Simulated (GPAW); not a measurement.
# PRu: which magnetic order is lowest

Aim: find out whether PRu carries moments, and which collinear order costs least.

Calculated with GPAW 26.7.0; PBE; plane waves with GPAW's PAW setups, scalar-relativistic.

## 1. The structure

It takes space group Pnma (No. 62, orthorhombic). The conventional cell has a = 5.533 Å, b = 3.185 Å, c = 6.131 Å, α = 90.00°, β = 90.00°, γ = 90.00°. P has 6 Ru at 2.33 to 2.55 Å nearest. Nearest to Ru lie 6 P at 2.33 to 2.55 Å. Farther neighbours are not listed.

The cell comes from a database of computed structures and need not be the stable phase.

## 2. Run 1 (ferro ++++)

The parallel start comes first: it fits the smallest cell, keeps the most symmetry and shows whether parallel moments form.

order1.py reads:

```python
import json
import numpy as np
from ase import Atoms
from ase.parallel import paropen, parprint
from gpaw import GPAW

atoms = Atoms(['P', 'P', 'P', 'P', 'Ru', 'Ru', 'Ru', 'Ru'],
    cell=[[5.53338699, 0.0, 0.0],
         [0.0, 3.18493435, 0.0],
         [0.0, 0.0, 6.13126279]],
    scaled_positions=[[0.68971157, 0.25, 0.06585528],
         [0.31028843, 0.75, 0.93414472],
         [0.18971157, 0.25, 0.43414472],
         [0.81028843, 0.75, 0.56585528],
         [0.48605919, 0.25, 0.70712388],
         [0.51394081, 0.75, 0.29287612],
         [0.98605919, 0.25, 0.79287612],
         [0.01394081, 0.75, 0.20712388]],
    pbc=True,
    magmoms=[0.0, 0.0, 0.0, 0.0, 1.5, 1.5, 1.5, 1.5])
atoms.calc = GPAW(mode={'name': 'pw', 'ecut': 550},
    xc='PBE',
    kpts={'size': (6, 10, 6), 'gamma': True},
    occupations={'name': 'fermi-dirac', 'width': 0.05},
    convergence={'density': 1e-05, 'energy': 1e-05},
    maxiter=200,
    symmetry={'tolerance': 1e-4},
    txt='order1.txt')
e = atoms.get_potential_energy(force_consistent=True)
res = {'free_energy': e, 'energy_sigma0': atoms.get_potential_energy(), 'fermi_energy': atoms.calc.get_fermi_level()}
res['moments'] = atoms.get_magnetic_moments().tolist()
res['total'] = atoms.get_magnetic_moment()
parprint('site moments (muB):', np.round(res['moments'], 3))
parprint(f"total moment: {res['total']:.3f} muB")
parprint(f'free energy: {e:.6f} eV')
atoms.calc.write('order1.gpw')
with paropen('results.json', 'w') as f:
    json.dump(res, f)
```

The run is started by

```
$ OMP_NUM_THREADS=1 mpirun -n 4 gpaw python order1.py > order1.log
```

Numbers of over 12 decimals in the logs are rounded to 6 here.

The log of the run:

```text
site moments (muB): [-0.    -0.    -0.    -0.    -0.003 -0.003 -0.003 -0.003]
total moment: -0.012 muB
free energy: -63.677503 eV

--- order1.txt ---
Input parameters:
  mode=PW(ecut=550),
  convergence={'density': 1e-05, 'energy': 1e-05},
  kpts=MonkhorstPack(size=(6, 10, 6), gamma=True),
  maxiter=200,
  occupations=Occupations(name='fermi-dirac', width=0.05),
  symmetry=Symmetry(tolerance=0.0001),
  xc=XC(name='PBE')

Diagonalizing LCAO Hamiltonian
Converting LCAO to pw mode
   .-------------.
  /|   P         |
 * |             |
 | |           Ru|
 | |    Ru    P  |
 | |             |
 | |P     Ru     |
 | Ru            |
 | .-------------.
 |/        P    /
 *-------------*

Atoms  # Å, Bohr magnetons
|   | symbol |        x |        y |        z |    initial magnetic moments |
|---|--------|----------|----------|----------|-----------------------------|
| 0 |      P | 3.816441 | 0.796234 | 0.403776 | ( 0.0000,  0.0000,  0.0000) |
| 1 |      P | 1.716946 | 2.388701 | 5.727487 | ( 0.0000,  0.0000,  0.0000) |
| 2 |      P | 1.049748 | 0.796234 | 2.661855 | ( 0.0000,  0.0000,  0.0000) |
| 3 |      P | 4.483639 | 2.388701 | 3.469407 | ( 0.0000,  0.0000,  0.0000) |
| 4 |     Ru | 2.689554 | 0.796234 | 4.335562 | ( 0.0000,  0.0000,  1.5000) |
| 5 |     Ru | 2.843833 | 2.388701 | 1.795700 | ( 0.0000,  0.0000,  1.5000) |
| 6 |     Ru | 5.456247 | 0.796234 | 4.861332 | ( 0.0000,  0.0000,  1.5000) |
| 7 |     Ru | 0.077140 | 2.388701 | 1.269931 | ( 0.0000,  0.0000,  1.5000) |

Unit cell  # Å
| periodic |        x |        y |        z |  lengths |    angles |
|----------|----------|----------|----------|----------|-----------|
|      yes | 5.533387 | 0.000000 | 0.000000 | 5.533387 | 90.000000 |
|      yes | 0.000000 | 3.184934 | 0.000000 | 3.184934 | 90.000000 |
|      yes | 0.000000 | 0.000000 | 6.131263 | 6.131263 | 90.000000 |

Number of symmetries: 2

BZ-sampling:
  Number of BZ points: 360
  Number of IBZ points: 184

  Monkhorst-Pack size: [6, 10, 6]
  Monkhorst-Pack shift: [0.083333, 0.05, 0.083333]

K-points  # in reciprocal-cell coordinates
|     |                                coordinates |     weight |
|-----|--------------------------------------------|------------|
|   0 | (  0.00000000,   0.00000000,   0.00000000) | 0.00277778 |
|   1 | (  0.00000000,   0.00000000,   0.16666667) | 0.00555556 |
|   2 | (  0.00000000,   0.00000000,   0.33333333) | 0.00555556 |
|   3 | (  0.00000000,   0.00000000,   0.50000000) | 0.00277778 |
|   4 | (  0.00000000,   0.10000000,  -0.33333333) | 0.00555556 |
|   5 | (  0.00000000,   0.10000000,  -0.16666667) | 0.00555556 |
|   6 | (  0.00000000,   0.10000000,   0.00000000) | 0.00555556 |
|   7 | (  0.00000000,   0.10000000,   0.16666667) | 0.00555556 |
|   8 | (  0.00000000,   0.10000000,   0.33333333) | 0.00555556 |
|   9 | (  0.00000000,   0.10000000,   0.50000000) | 0.00555556 |
| ... |                                            |            |
| 183 | (  0.50000000,   0.50000000,   0.50000000) | 0.00277778 |

Plane wave coefficients: 3204
Cutoff: 550.0 eV

Spin-components: 2 (collinear spins)
Bands:           58
Projectors:      44
Spin-degeneracy: 1
Datatype:        complex128

Parallelization:
  kpt:    4
  domain: 1
  band:   1

Density:
  Valence electrons: 84.0
  Components: 2
  Grid points: [30 18 35]
  Charge: 0.0  # |e|

Potential:
  Grid points: [30 18 35]

species:
  P:
    name:    Phosphorus
    Z:       15.0
    valence: 5
    core:    10
    charge:  0.0  # [|e|]
    compensation charges:
      type: gauss
      rc: 0.30  # [Å]
      lmax: 2
    cutoffs:
      filter: 1.69  # [Å]
      core: 1.81  # [Å]
    projectors
    | kind |    occ | energy [eV] | rcut [Å] |
    |------|--------|-------------|----------|
    |   3s |  2.000 |     -13.968 |    0.953 |
    |   3p |  3.000 |      -5.506 |    0.953 |
    |    s |        |      13.244 |    0.953 |
    |    p |        |      21.705 |    0.953 |
    |    d |        |       0.000 |    0.953 |

    Using partial waves for P as LCAO basis

  Ru:
    name:    Ruthenium
    Z:       44.0
    valence: 16
    core:    28
    charge:  0.0  # [|e|]
    compensation charges:
      type: gauss
      rc: 0.39  # [Å]
      lmax: 2
    cutoffs:
      filter: 2.16  # [Å]
      core: 1.30  # [Å]
    projectors
    | kind |    occ | energy [eV] | rcut [Å] |
    |------|--------|-------------|----------|
    |   4s |  2.000 |     -76.316 |    1.281 |
    |   5s |  1.000 |      -4.236 |    1.281 |
    |   4p |  6.000 |     -46.423 |    1.286 |
    |   5p |  0.000 |      -0.913 |    1.286 |
    |   4d |  7.000 |      -5.203 |    1.254 |
    |    d |        |      22.008 |    1.254 |

    Using partial waves for Ru as LCAO basis

Reference energy: -530192.154566  # eV

eigensolver:
  PPCG
  Converge bands: occupied
  niter=2

density mixing:
  MSR1-Mixer
  Pratt-step length: 0.05
  Maximum mixing coefficient: 0.75
  Old densities: 10
  SVD Regularization: 0.005
  Good broyden scale: 1.0
  Trust region scale: 1.0
  Backstep threshold: 4.0
  History deletion threshold: 6.0
  Fourier metric: weight=20.0, sigma=0.015

occupation numbers:
  Fermi-Dirac:
    width: 0.0500  # eV

poisson solver:
  ecut: 4400.0  # eV

xc functional:
  name: PBE with 2 nearest neighbor stencil

convergence criteria:
- Maximum integral of absolute [dens]ity change: 1e-05 electrons / valence electron
- Maximum [total energy] change in last 3 cyles: 1e-05 eV / valence electron
- Maximum integral of absolute [eigenst]ate change: 4e-08 eV^2 / valence electron
maximum number of iterations: 200

SCF iterations
|iter     |      energy | eigst |  dens |  magmom |
|---------|-------------|-------|-------|---------|
|iter:   1|       0s |  -64.004210 | +0.29 |       |  +5.9674|
|iter:   2|      33s |  -63.791759 | -1.19 | -0.93 |  +5.7267|
|iter:   3|      66s |  -63.421678 | -1.48 | -0.98 |  +3.8146|
|iter:   4|     101s |  -63.608154 | -2.48 | -1.26 |  +1.9063|
|iter:   5|     135s |  -63.649722 | -3.10 | -1.71 |  +0.9453|
|iter:   6|     168s |  -63.686746 | -3.14 | -2.22 |  +0.7458|
|iter:   7|     200s |  -63.655633 | -3.25 | -1.97 |  +0.6202|
|iter:   8|     233s |  -63.657364 | -4.25 | -2.56 |  +0.4561|
|iter:   9|     265s |  -63.657763 | -4.35 | -2.86 |  +0.3720|
|iter:  10|     298s |  -63.657587c| -4.66 | -3.04 |  +0.3360|
|iter:  11|     330s |  -63.657207c| -4.80 | -3.18 |  +0.2695|
|iter:  12|     362s |  -63.656778c| -4.90 | -3.44 |  +0.1961|
|iter:  13|     395s |  -63.656497c| -5.26 | -3.70 |  +0.1387|
|iter:  14|     427s |  -63.656369c| -5.79 | -3.94 |  +0.1081|
|iter:  15|     460s |  -63.656282c| -5.99 | -4.19 |  +0.0830|
|iter:  16|     492s |  -63.656229c| -6.21 | -4.34 |  +0.0630|
|iter:  17|     525s |  -63.656179c| -6.01 | -4.51 |  +0.0379|
|iter:  18|     557s |  -63.656152c| -5.82 | -4.55 |  +0.0063|
|iter:  19|     590s |  -63.656164c| -5.81 | -4.62 |  -0.0250|
|iter:  20|     623s |  -63.656156c| -6.71 | -4.79 |  -0.0123|
|iter:  21|     639s |  -63.656156c| -7.77c| -5.17c|  -0.0118|

Converged in 21 steps
Energy contributions relative to reference atoms: (reference = -530192.154566)

Energy contributions:
  Kinetic:          27.662350
  Coulomb:         -32.653827
  Zero:             -1.162896
  External:          0.000000
  Xc:              -57.480436
  Entropy:          -0.042695
  Spinorbit:         0.000000
  ----------------------------
  Free energy:     -63.677503
  Extrapolated:    -63.656156

dipole moment: (0.000010, 0.000006, 0.000011)  # |e|*Ang

Total magnetic moment: (0.000000, 0.000000, -0.011758)

Local magnetic moments
|        x |        y |         z |
|----------|----------|-----------|
| 0.000000 | 0.000000 | -0.000015 |  # P    0
| 0.000000 | 0.000000 | -0.000015 |  # P    1
| 0.000000 | 0.000000 | -0.000013 |  # P    2
| 0.000000 | 0.000000 | -0.000013 |  # P    3
| 0.000000 | 0.000000 | -0.002670 |  # Ru   4
| 0.000000 | 0.000000 | -0.002670 |  # Ru   5
| 0.000000 | 0.000000 | -0.003074 |  # Ru   6
| 0.000000 | 0.000000 | -0.003074 |  # Ru   7

Fermi level: 12.147
Eigenvalues  # (at kpt = [0.000, 0.000, 0.000])
| band index |      eig [eV] | occ [0-1] |      eig [eV] | occ [0-1] |
|------------|---------------|-----------|---------------|-----------|
|          0 |       -60.655 |     1.000 |       -60.657 |     1.000 |
|        ... |               |           |               |           |
|         35 |         9.724 |     1.000 |         9.720 |     1.000 |
|         36 |        10.202 |     1.000 |        10.200 |     1.000 |
|         37 |        10.524 |     1.000 |        10.523 |     1.000 |
|         38 |        10.931 |     1.000 |        10.930 |     1.000 |
|         39 |        11.184 |     1.000 |        11.183 |     1.000 |
|         40 |        11.464 |     1.000 |        11.464 |     1.000 |
|         41 |        11.673 |     1.000 |        11.672 |     1.000 |
|         42 |        11.737 |     1.000 |        11.735 |     1.000 |
|         43 |        13.007 |     0.000 |        13.005 |     0.000 |
|         44 |        13.754 |     0.000 |        13.753 |     0.000 |
|         45 |        14.261 |     0.000 |        14.260 |     0.000 |
|         46 |        14.372 |     0.000 |        14.370 |     0.000 |
|         47 |        14.686 |     0.000 |        14.685 |     0.000 |
|         48 |        14.781 |     0.000 |        14.780 |     0.000 |
|         49 |        16.084 |     0.000 |        16.083 |     0.000 |
|         50 |        17.328 |     0.000 |        17.327 |     0.000 |
|        ... |               |           |               |           |
|         57 |        21.131 |     0.000 |        21.131 |     0.000 |

No gap
No difference between direct/indirect transitions
```

Run time: 11 min. Hardware: 4 MPI ranks of Arm Neoverse V1, shared host; peak memory 2.1 GiB; 46 min of CPU time.

Spin moment in the augmentation sphere by atom:

| atom | spin moment in the augmentation sphere (μB) |
| --- | --- |
| P1 | 0.0000 |
| P2 | 0.0000 |
| P3 | 0.0000 |
| P4 | 0.0000 |
| Ru5 | -0.0027 |
| Ru6 | -0.0027 |
| Ru7 | -0.0031 |
| Ru8 | -0.0031 |

Read from the output:

| Item | Value |
| --- | --- |
| final state | non-magnetic |

After 21 cycles the seed has died away: no moment is left.

(Part 1 of 2 ends here.)

[Logs and program files are shortened in this print: banners, set-up blocks, solver, clock and traceback lines can be left out without a mark of their own.]

[Logs are printed without paths, hosts, clocks, repeated set-up lines and the standing remarks that a program may print on its own settings, such as how far it seeks lower states.]

[Hosts, paths, dates, database ids (printed as entryN), source tags and the programs' standing remarks are cut or masked in the printed files.]

[Where a cell is said to come from a database of computed structures, the database is the Materials Project.]
